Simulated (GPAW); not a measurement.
# Near-edge structure at the Li K edge of LiPd (P-6m2)

What does one-electron theory with a core hole give for the Li K edge of LiPd (P-6m2)?

Method: X-ray absorption from dipole matrix elements to empty bands, plane-wave PAW LDA, in GPAW 26.7.0.

**1. The structure**

Symmetry: P-6m2, No. 187, hexagonal system. The conventional cell has a = 2.767 Å, b = 2.767 Å, c = 4.131 Å, α = 90.00°, β = 90.00°, γ = 120.00°. Nearest to Pd lie 6 Li at 2.61 Å and 6 Pd at 2.77 Å. Nearest to Li lie 6 Pd at 2.61 Å and 6 Li at 2.77 Å. Farther neighbours are not listed.

Coordinates:

```cif
data_structure
_symmetry_space_group_name_H-M 'P-6m2'
_symmetry_Int_Tables_number 187
_cell_length_a 2.7673
_cell_length_b 2.7673
_cell_length_c 4.1306
_cell_angle_alpha 90.000
_cell_angle_beta 90.000
_cell_angle_gamma 120.000
_cell_volume 27.39
loop_
_atom_site_label
_atom_site_type_symbol
_atom_site_symmetry_multiplicity
_atom_site_Wyckoff_symbol
_atom_site_fract_x
_atom_site_fract_y
_atom_site_fract_z
_atom_site_occupancy
Pd1 Pd 1 b 0.00000 0.00000 0.50000 1
Li1 Li 1 e 0.66667 0.33333 0.00000 1
```

**2. Ground state of the crystal**

The ground state comes first: it tells whether the system has a gap, which decides how the excited electron is treated.

The input, scf.py:

```python
import numpy as np
from ase import Atoms
from ase.parallel import parprint, paropen
from gpaw import GPAW, PW, FermiDirac, Mixer, MixerDif, setup_paths
from gpaw.test import gen
setup_paths.insert(0, '.')
gen('Li', name='nch1s', xcname='LDA', corehole=(1, 0, 0), write_xml=True)
from gpaw.mpi import world
world.barrier()

atoms = Atoms('PdLi',
    cell=[[2.7673, 0, 0],
     [-1.38365, 2.3965521, 0],
     [0, 0, 4.1306]],
    scaled_positions=[[0.33333333, 0.66666667, 0.5],
     [0, 0, 0]],
    pbc=True)
atoms.calc = calc = GPAW(legacy_gpaw=True, mode=PW(500), xc='LDA', setups={1: 'nch1s'},
    kpts={'size': (10, 10, 6), 'gamma': True}, occupations=FermiDirac(0.05),
    charge=0, mixer=Mixer(0.1, 5, 50), maxiter=150,
    convergence={'density': 0.0001}, txt='scf.txt')
energy = atoms.get_potential_energy() + calc.get_reference_energy()
ef = calc.get_fermi_level()
out = dict(energy=energy, fermi=ef, forces=atoms.get_forces().tolist())
parprint(f'all-electron energy {energy:.4f} eV, Fermi level {ef:.4f} eV')
ev = np.array([[calc.get_eigenvalues(k, s) for k in range(len(calc.get_ibz_k_points()))] for s in range(calc.get_number_of_spins())])
out['homo'], out['lumo'], out['counts'] = ev[ev < ef].max(), ev[ev > ef].min(), sorted(set((ev < ef).sum((0, 2)).tolist()))
out['filled'] = (ev[:, 0] < ef).sum(1).tolist()
import json
with paropen('out.json', 'w') as f:
    json.dump(out, f)
```

Started as:

```bash
$ OMP_NUM_THREADS=1 mpirun -n 4 gpaw python scf.py
```

Numbers of over 12 decimals in the logs are rounded to 6 here.

The program printed:

```text
Input parameters:
  convergence: {density: 0.0001}
  kpts: {gamma: True,
         size: (10, 10, 6)}
  maxiter: 150
  mixer: {backend: pulay,
          beta: 0.1,
          method: separate,
          nmaxold: 5,
          weight: 50}
  mode: {ecut: 500.0,
         name: pw}
  occupations: {fixmagmom: False,
                name: fermi-dirac,
                width: 0.05}
  setups: {1: nch1s}

Initialize ...

[... PAW data sets ...]

Reference energy: -137297.686902  # eV

Spin-paired calculation

[... convergence settings ...]
Symmetries present (total): 12
  [... symmetry matrices ...]

600 k-points: 10 x 10 x 6 Monkhorst-Pack grid + [1/20,1/20,1/12]
56 k-points in the irreducible part of the Brillouin zone
       k-points in crystal coordinates                weights
   0:     0.00000000    0.00000000    0.00000000          1/600
   1:     0.00000000    0.00000000    0.16666667          2/600
   2:     0.00000000    0.00000000    0.33333333          2/600
   3:     0.00000000    0.00000000    0.50000000          1/600
   4:     0.10000000    0.00000000    0.00000000          6/600
   5:     0.10000000    0.00000000    0.16666667         12/600
   6:     0.10000000    0.00000000    0.33333333         12/600
   7:     0.10000000    0.00000000    0.50000000          6/600
   8:     0.20000000   -0.10000000    0.00000000          6/600
   9:     0.20000000   -0.10000000    0.16666667         12/600
          ...
  55:     0.50000000    0.50000000    0.50000000          3/600

Wave functions: Plane wave expansion
  Cutoff energy: 500.000 eV
  Number of coefficients (min, max): 675, 717
  Pulay-stress correction: 0.000000 eV/Ang^3 (de/decut=0.000000)
  Using FFTW library
  Wavefunction extrapolation:
    Improved wavefunction reuse through dual PAW basis

Occupation numbers: Fermi-Dirac:
  width: 0.0500  # eV

Eigensolver
   Davidson(niter=2)

Densities:
  Coarse grid: 15*15*24 grid
  Fine grid: 30*30*48 grid
  Total Charge: 0.000000

Density mixing:
  Method: separate
  Backend: pulay
  Linear mixing parameter: 0.1
  old densities: 5
  Width of damping distribution: 1.1
  Damping of long wavelength oscillations: 50

[... Hamiltonian set-up ...]
Number of atoms: 2
Number of atomic orbitals: 16
Number of bands in calculation: 15
Number of valence electrons: 17
Bands to converge: occupied

... initialized

Initializing position-dependent things.

Density initialized from atomic densities
Creating initial wave functions:
  15 bands from LCAO basis set

        Pd

       Li

Atomic positions and initial magnetic moments

Positions:
   0 Pd    -0.000000    1.597701    2.065300    ( 0.0000,  0.0000,  0.0000)
   1 Li     0.000000    0.000000    0.000000    ( 0.0000,  0.0000,  0.0000)

Unit cell:
           periodic     x           y           z      points  spacing
  1. axis:    yes    2.767300    0.000000    0.000000    15     0.1598
  2. axis:    yes   -1.383650    2.396552    0.000000    15     0.1598
  3. axis:    yes    0.000000    0.000000    4.130600    24     0.1721

  Lengths:   2.767300   2.767300   4.130600
  Angles:   90.000000  90.000000 120.000000

Effective grid spacing dv^(1/3) = 0.1718

iter:   1   -11.725599
iter:   2    -9.005704   -1.08  -0.90
iter:   3    -8.158311   -0.86  -1.16
iter:   4    -8.128974   -3.05  -1.69
iter:   5    -8.091476   -2.52  -1.72
iter:   6    -8.086863   -2.84  -2.28
iter:   7    -8.086514c  -3.88  -2.57
iter:   8    -8.086221c  -3.66  -2.59
iter:   9    -8.084538c  -3.79  -2.47
iter:  10    -8.084528c  -4.82  -3.13
iter:  11    -8.084694c  -4.53  -3.17
iter:  12    -8.084532c  -5.25  -3.17
iter:  13    -8.084526c  -5.90  -3.32
[...]
iter:  17    -8.084539c  -6.78  -3.65
iter:  18    -8.084536c  -6.73  -3.73
iter:  19    -8.084541c  -6.97  -3.90
iter:  20    -8.084541c  -7.81c -4.42c

Converged after 20 iterations.

Dipole moment: (-2.725409, 1.573515, 0.000000) |e|*Ang

Energy contributions relative to reference atoms: (reference = -137297.686902)

Kinetic:         -2.636765
Potential:       -1.350832
External:        +0.000000
XC:              -3.899448
Entropy (-ST):   -0.009670
Local:           -0.192660
SIC:             +0.000000
--------------------------
Free energy:     -8.089376
Extrapolated:    -8.084541

Showing only first 2 kpts
 Kpt  Band  Eigenvalues  Occupancy
  0     6      2.91909    2.00000
  0     7      4.46890    2.00000
  0     8      4.46890    2.00000
  0     9      6.75149    0.00000

  1     6      2.92268    2.00000
  1     7      4.45533    2.00000
  1     8      4.45533    2.00000
  1     9      6.00746    0.00019

Fermi level: 5.54520

No gap
No difference between direct/indirect transitions

Forces in eV/Ang:
  0 Pd    0.00000    0.00000    0.00000
  1 Li    0.00000    0.00000    0.00000
Scalar-relativistic atomic LDA calculation for Li (Lithium, Z=3)
Core hole in 1s state (1s occupation: 2.0)
300 radial gridpoints.
|------------------------------------------------|
|------------------------------------------------|
[... the atom generator's iteration count ...]

Energy contributions:
-------------------------
Kinetic:       +7.239206
XC:            -1.652020
Potential:    -12.922674
-------------------------
Total:         -7.335488

state      eigenvalue         ekin         rmax
-----------------------------------------------
1s^2.0 :    -1.878344     3.502985        0.365
2s^1.0 :    -0.105610     0.233235        3.124
2p^0.0 :    -0.041382     0.137004        3.898
-----------------------------------------------
(units: Bohr and Hartree)

Generating PAW setup
Kinetic energy of the core from tauc = 7.006868
Cutoffs:
rc(s)=2.000
rc(p)=2.000
rc(d)=2.000
rc(vbar)=1.800
rc(comp)=2.000
rc(nct)=2.000

Kinetic energy of the core states: 7.005971
Charge: 0.0
Core electrons: 2.0
Valence electrons: 1.0
Pseudo-core charge: 0.168869
Shape function alpha=2.500
Pseudo-electron charge 1.164086
state    eigenvalue         norm
--------------------------------
2s(1) :    -0.105610     0.995217
*s    :     0.894390
2p(0) :    -0.041382     0.995581
*p    :     0.958618
*d    :     0.000000
--------------------------------

Diagonalizing with gridspacing h=0.050

state   all-electron     PAW
-------------------------------
2s:      -0.105610    -0.105589
2p:      -0.041382    -0.041286
*d:                    0.026692
*f:                    0.061621
-------------------------------
all-electron energy -137305.7714 eV, Fermi level 5.5452 eV
```

The job ended after 7 s (4 MPI ranks of Arm Neoverse V1, shared host; peak memory 0.17 GiB).

The mesh shows no gap, so the system is treated as a metal and the core electron is put at the Fermi level (neutral cell).

**3. Spectrum without a core hole, Li atom 2**

This cheap baseline ignores the attraction of the hole: it shows the absorber's empty states as they are in the ground state. The data set with a hole of occupation 0 only carries the core orbital.

The absorber has 6 Pd at 2.61 Å and 6 Li at 2.77 Å (anticuboctahedral, as in hcp, site symmetry -6m2).

The input, xas.py:

```python
import numpy as np
from ase import Atoms
from ase.parallel import parprint, paropen
from gpaw import GPAW, PW, FermiDirac, Mixer, MixerDif, setup_paths
from gpaw.test import gen
setup_paths.insert(0, '.')
gen('Li', name='nch1s', xcname='LDA', corehole=(1, 0, 0), write_xml=True)
from gpaw.mpi import world
world.barrier()

atoms = Atoms('PdLi',
    cell=[[2.7673, 0, 0],
     [-1.38365, 2.3965521, 0],
     [0, 0, 4.1306]],
    scaled_positions=[[0.33333333, 0.66666667, 0.5],
     [0, 0, 0]],
    pbc=True)
atoms.calc = calc = GPAW(legacy_gpaw=True, mode=PW(500), xc='LDA', setups={1: 'nch1s'},
    kpts={'size': (14, 14, 8), 'gamma': True}, occupations=FermiDirac(0.1),
    charge=0, mixer=Mixer(0.1, 5, 50), maxiter=150,
    convergence={'density': 0.0001}, txt='scf.txt')
energy = atoms.get_potential_energy() + calc.get_reference_energy()
ef = calc.get_fermi_level()
out = dict(energy=energy, fermi=ef, forces=atoms.get_forces().tolist())
parprint(f'all-electron energy {energy:.4f} eV, Fermi level {ef:.4f} eV')
ev = np.array([[calc.get_eigenvalues(k, s) for k in range(len(calc.get_ibz_k_points()))] for s in range(calc.get_number_of_spins())])
out['homo'], out['lumo'], out['counts'] = ev[ev < ef].max(), ev[ev > ef].min(), sorted(set((ev < ef).sum((0, 2)).tolist()))
out['filled'] = (ev[:, 0] < ef).sum(1).tolist()

from ase.units import Ha
from gpaw.xas import dipole_matrix_elements
nb = int(calc.get_number_of_electrons() / 2) + 25
top = nb
nscf = calc.fixed_density(kpts={'size': (8, 8, 5), 'gamma': True},
    convergence={'eigenstates': 1.0}, txt='nscf.txt')
nscf.diagonalize_full_hamiltonian(nbands=nb)
cell = atoms.cell.array
ops = [cell.T @ U.T @ np.linalg.inv(cell.T) for U in nscf.wfs.kd.symmetry.op_scc]
E = np.arange(-25, 34, 0.1)
fwhm = np.interp(E, [4, 25], [0.9, 3.5])
Y, X, zero, highest = 0, 0, 1e9, 1e9
for spin in range(nscf.get_number_of_spins()):
    wfs = nscf.wfs
    A = dipole_matrix_elements(wfs.setups[1])
    eps = np.zeros((wfs.kd.nibzkpts, nb))
    d = np.zeros((3, A.shape[1], wfs.kd.nibzkpts, nb), complex)
    for kpt in wfs.kpt_u:
        if kpt.s == spin and 1 in kpt.P_ani:
            eps[kpt.k] = kpt.eps_n * Ha
            d[:, :, kpt.k] = (kpt.weight * wfs.nspins / 2) ** 0.5 * np.inner(A, kpt.P_ani[1])
    world.sum(eps)
    world.sum(d)
    T = np.einsum('amkn,bmkn->abkn', d, d.conj()).real
    T = sum(np.einsum('ai,ijkn,bj->abkn', R, T, R) for R in ops) / len(ops)
    empty = eps > ef
    zero, highest = min(zero, eps[empty].min()), min(highest, eps[:, top - 1].min())
    lines = [(eps, T, empty)] if spin == 0 else lines + [(eps, T, empty)]
for eps, T, empty in lines:
    f = np.einsum('aakn->akn', T).reshape(3, -1)
    x = eps.ravel() - zero
    w = np.interp(x, E, fwhm) / 2.35482
    g = np.exp(-0.5 * ((E[:, None] - x) / w) ** 2) / (w * (2 * np.pi) ** 0.5)
    Y = Y + (f * empty.ravel()) @ g.T
    X = X + (f * ~empty.ravel()) @ g.T
out.update(E=E.round(2).tolist(), xas=Y.tolist(), xes=X.tolist(), zero=zero, valid=highest - zero, nk=len(eps), nb=nb)
for i in range(0, len(E), 10):
    parprint(f'{E[i]:7.2f}', *(f'{v:10.3e}' for v in Y[:, i]))
import json
with paropen('out.json', 'w') as f:
    json.dump(out, f)
```

Started as:

```bash
$ OMP_NUM_THREADS=1 mpirun -n 4 gpaw python xas.py
```

The program printed:

```text
Input parameters:
  convergence: {density: 0.0001}
  kpts: {gamma: True,
         size: (14, 14, 8)}
  maxiter: 150
  mixer: {backend: pulay,
          beta: 0.1,
          method: separate,
          nmaxold: 5,
          weight: 50}
  mode: {ecut: 500.0,
         name: pw}
  occupations: {fixmagmom: False,
                name: fermi-dirac,
                width: 0.1}
  setups: {1: nch1s}

Initialize ...

[...]
*p    :     0.958618
*d    :     0.000000
--------------------------------

Diagonalizing with gridspacing h=0.050

state   all-electron     PAW
-------------------------------
2s:      -0.105610    -0.105589
2p:      -0.041382    -0.041286
*d:                    0.026692
*f:                    0.061621
-------------------------------
all-electron energy -137305.8040 eV, Fermi level 5.5658 eV
[...]
32.00  2.064e-03  2.064e-03  2.719e-03
  33.00  2.181e-03  2.181e-03  2.509e-03
[key lines of the parts left out:]
Converged after 15 iterations.
Dipole moment: (-2.723538, 1.572435, 0.000000) |e|*Ang
Free energy:     -8.125209
Fermi level: 5.56580
```

Run time: 18 s. Hardware: 4 MPI ranks; peak memory 0.24 GiB; 72 s of CPU time.

The Li K spectrum, Li atom 2, no core hole (energy from the lowest empty level; intensity scaled to a mean of 1 over the first 20 eV; polarised curves are means over the symmetry-equivalent atoms):

```tsv
E (eV)	isotropic	ε ⊥ c	ε ∥ c
-2.0	0.00	0.00	0.00
-1.4	0.00	0.00	0.00
-0.8	0.00	0.00	0.01
-0.2	0.06	0.05	0.07
0.4	0.24	0.25	0.21
1.0	0.78	0.90	0.52
1.6	0.85	1.02	0.51
2.2	0.70	0.66	0.78
2.8	0.73	0.82	0.56
3.4	0.76	0.77	0.72
4.0	0.62	0.64	0.57
4.6	0.35	0.34	0.36
5.2	0.31	0.31	0.31
5.8	0.56	0.56	0.55
6.4	0.78	0.87	0.60
7.0	0.79	0.90	0.58
7.6	0.78	0.82	0.70
8.2	0.93	1.01	0.77
8.8	0.98	1.08	0.78
9.4	0.89	0.90	0.87
10.0	0.86	0.83	0.93
10.6	1.12	1.14	1.08
11.2	1.56	1.64	1.41
11.8	1.85	1.92	1.72
12.4	1.85	1.85	1.84
13.0	1.71	1.65	1.85
13.6	1.57	1.48	1.77
14.2	1.46	1.38	1.60
14.8	1.36	1.30	1.48
15.4	1.28	1.17	1.49
16.0	1.21	1.03	1.56
16.6	1.14	0.94	1.54
17.2	1.07	0.92	1.35
17.8	1.01	0.98	1.09
18.4	1.00	1.06	0.87
19.0	1.00	1.12	0.76
19.6	0.99	1.12	0.74
20.2	0.96	1.07	0.74
20.8	0.90	0.98	0.73
21.4	0.83	0.90	0.69
22.0	0.77	0.84	0.63
22.6	0.72	0.79	0.58
23.2	0.68	0.75	0.53
23.8	0.63	0.70	0.49
24.4	0.58	0.64	0.47
25.0	0.54	0.57	0.47
25.6	0.52	0.53	0.49
26.2	0.51	0.51	0.52
26.8	0.52	0.50	0.55
27.4	0.52	0.50	0.57
28.0	0.53	0.49	0.59
28.6	0.53	0.49	0.61
29.2	0.54	0.49	0.63
29.8	0.55	0.49	0.66
30.4	0.57	0.51	0.69
31.0	0.59	0.52	0.72
31.6	0.60	0.54	0.73
```

Main maxima below 24 eV (height): 1.3 eV (0.97), 2.5 eV (0.78), 3.6 eV (0.79), 6.7 eV (0.81), 8.7 eV (0.98) and 12.1 eV (1.88). A K edge sees empty p states on the absorber.

The same matrix elements for filled bands give the Li K emission of Li atom 2 (ground-state approximation; energy from the lowest empty level, largest value 1):

```tsv
E (eV)	emission
-24.00	0.00
-23.25	0.00
-22.50	0.00
-21.75	0.00
-21.00	0.00
-20.25	0.00
-19.50	0.00
-18.75	0.00
-18.00	0.00
-17.25	0.00
-16.50	0.00
-15.75	0.00
-15.00	0.00
-14.25	0.00
-13.50	0.00
-12.75	0.00
-12.00	0.00
-11.25	0.00
-10.50	0.00
-9.75	0.00
-9.00	0.00
-8.25	0.00
-7.50	0.00
-6.75	0.00
-6.00	0.03
-5.25	0.11
-4.50	0.35
-3.75	0.74
-3.00	0.97
-2.25	0.74
-1.50	0.28
-0.75	0.21
0.00	0.11
0.75	0.00
1.50	0.00
2.25	0.00
3.00	0.00
```

Emission maxima: -2.8 eV (1.00).

**4. Supercell without a hole, the energy reference**

The photon energy needs a difference of total energies, so the cell and mesh of the coming hole run are first run without a hole.

scf.py: that of step 2 with these lines changed.

```diff
@@ -10,11 +10,33 @@
 
-atoms = Atoms('PdLi',
-    cell=[[2.7673, 0, 0],
-     [-1.38365, 2.3965521, 0],
-     [0, 0, 4.1306]],
-    scaled_positions=[[0.33333333, 0.66666667, 0.5],
-     [0, 0, 0]],
+atoms = Atoms('Pd12Li12',
+    cell=[[5.5346, 0, 4.1306],
+     [-2.7673, 4.7931042, 4.1306],
+     [-2.7673, -4.7931042, 4.1306]],
+    scaled_positions=[[0.16666667, 0.33333333, 0],
+     [0.5, 0.66666667, 0.33333333],
+     [0.16666667, 0.83333333, 0.5],
+     [0.66666667, 0.33333333, 0.5],
+     [0.83333333, 0, 0.66666667],
+     [0.33333333, 0, 0.16666667],
+     [0.83333333, 0.5, 0.16666667],
+     [0.33333333, 0.5, 0.66666667],
+     [0.5, 0.16666667, 0.83333333],
+     [0, 0.66666667, 0.83333333],
+     [0.66666667, 0.83333333, 0],
+     [0, 0.16666667, 0.33333333],
+     [0, 0, 0],
+     [0.33333333, 0.33333333, 0.33333333],
+     [0, 0.5, 0.5],
+     [0.5, 0, 0.5],
+     [0.66666667, 0.66666667, 0.66666667],
+     [0.16666667, 0.66666667, 0.16666667],
+     [0.66666667, 0.16666667, 0.16666667],
+     [0.16666667, 0.16666667, 0.66666667],
+     [0.33333333, 0.83333333, 0.83333333],
+     [0.83333333, 0.33333333, 0.83333333],
+     [0.5, 0.5, 0],
+     [0.83333333, 0.83333333, 0.33333333]],
     pbc=True)
-atoms.calc = calc = GPAW(legacy_gpaw=True, mode=PW(500), xc='LDA', setups={1: 'nch1s'},
-    kpts={'size': (10, 10, 6), 'gamma': True}, occupations=FermiDirac(0.05),
+atoms.calc = calc = GPAW(legacy_gpaw=True, mode=PW(500), xc='LDA', setups={12: 'nch1s'},
+    kpts={'size': (3, 3, 3), 'gamma': True}, occupations=FermiDirac(0.1),
     charge=0, mixer=Mixer(0.1, 5, 50), maxiter=150,
```

Started as:

```bash
$ OMP_NUM_THREADS=1 mpirun -n 4 gpaw python scf.py
```

The program printed:

```text
Input parameters:
  convergence: {density: 0.0001}
  kpts: {gamma: True,
         size: (3, 3, 3)}
  maxiter: 150
  mixer: {backend: pulay,
          beta: 0.1,
          method: separate,
          nmaxold: 5,
          weight: 50}
  mode: {ecut: 500.0,
         name: pw}
  occupations: {fixmagmom: False,
                name: fermi-dirac,
                width: 0.1}
  setups: {12: nch1s}

Initialize ...

[...]
2s(1) :    -0.105610     0.995217
*s    :     0.894390
2p(0) :    -0.041382     0.995581
*p    :     0.958618
*d    :     0.000000
--------------------------------

Diagonalizing with gridspacing h=0.050

state   all-electron     PAW
-------------------------------
2s:      -0.105610    -0.105589
2p:      -0.041382    -0.041286
*d:                    0.026692
*f:                    0.061621
-------------------------------
all-electron energy -1647669.2670 eV, Fermi level 5.6448 eV
[key lines of the parts left out:]
Converged after 19 iterations.
Dipole moment: (-0.000000, 0.000000, -0.000000) |e|*Ang
Free energy:    -97.149777
Fermi level: 5.64481
```

It took 79 s on 4 MPI ranks; peak memory 0.34 GiB; 5.3 min of CPU time.

Reference energy: -1647669.267 eV with the cores included.

[end of part 1 of 3]

[Banner, clock and machine lines of the logs are left out without a mark of their own.]

[Logs are printed without paths, hosts, clocks, repeated set-up lines and the standing remarks that a program may print on its own settings, such as how far it seeks lower states.]

[Hosts, paths, dates, database ids (printed as entryN), source tags and the programs' standing remarks are cut or masked in the printed files.]

[Lists of maxima count a maximum above −3 eV only where it reaches 4 % of the highest in the window and stands out from its surroundings by 2 % of it (1.5 % where it reaches 55 %); shoulders and weaker maxima are passed over, and of the rest the first, up to two pre-edge ones and the few strongest are named.]
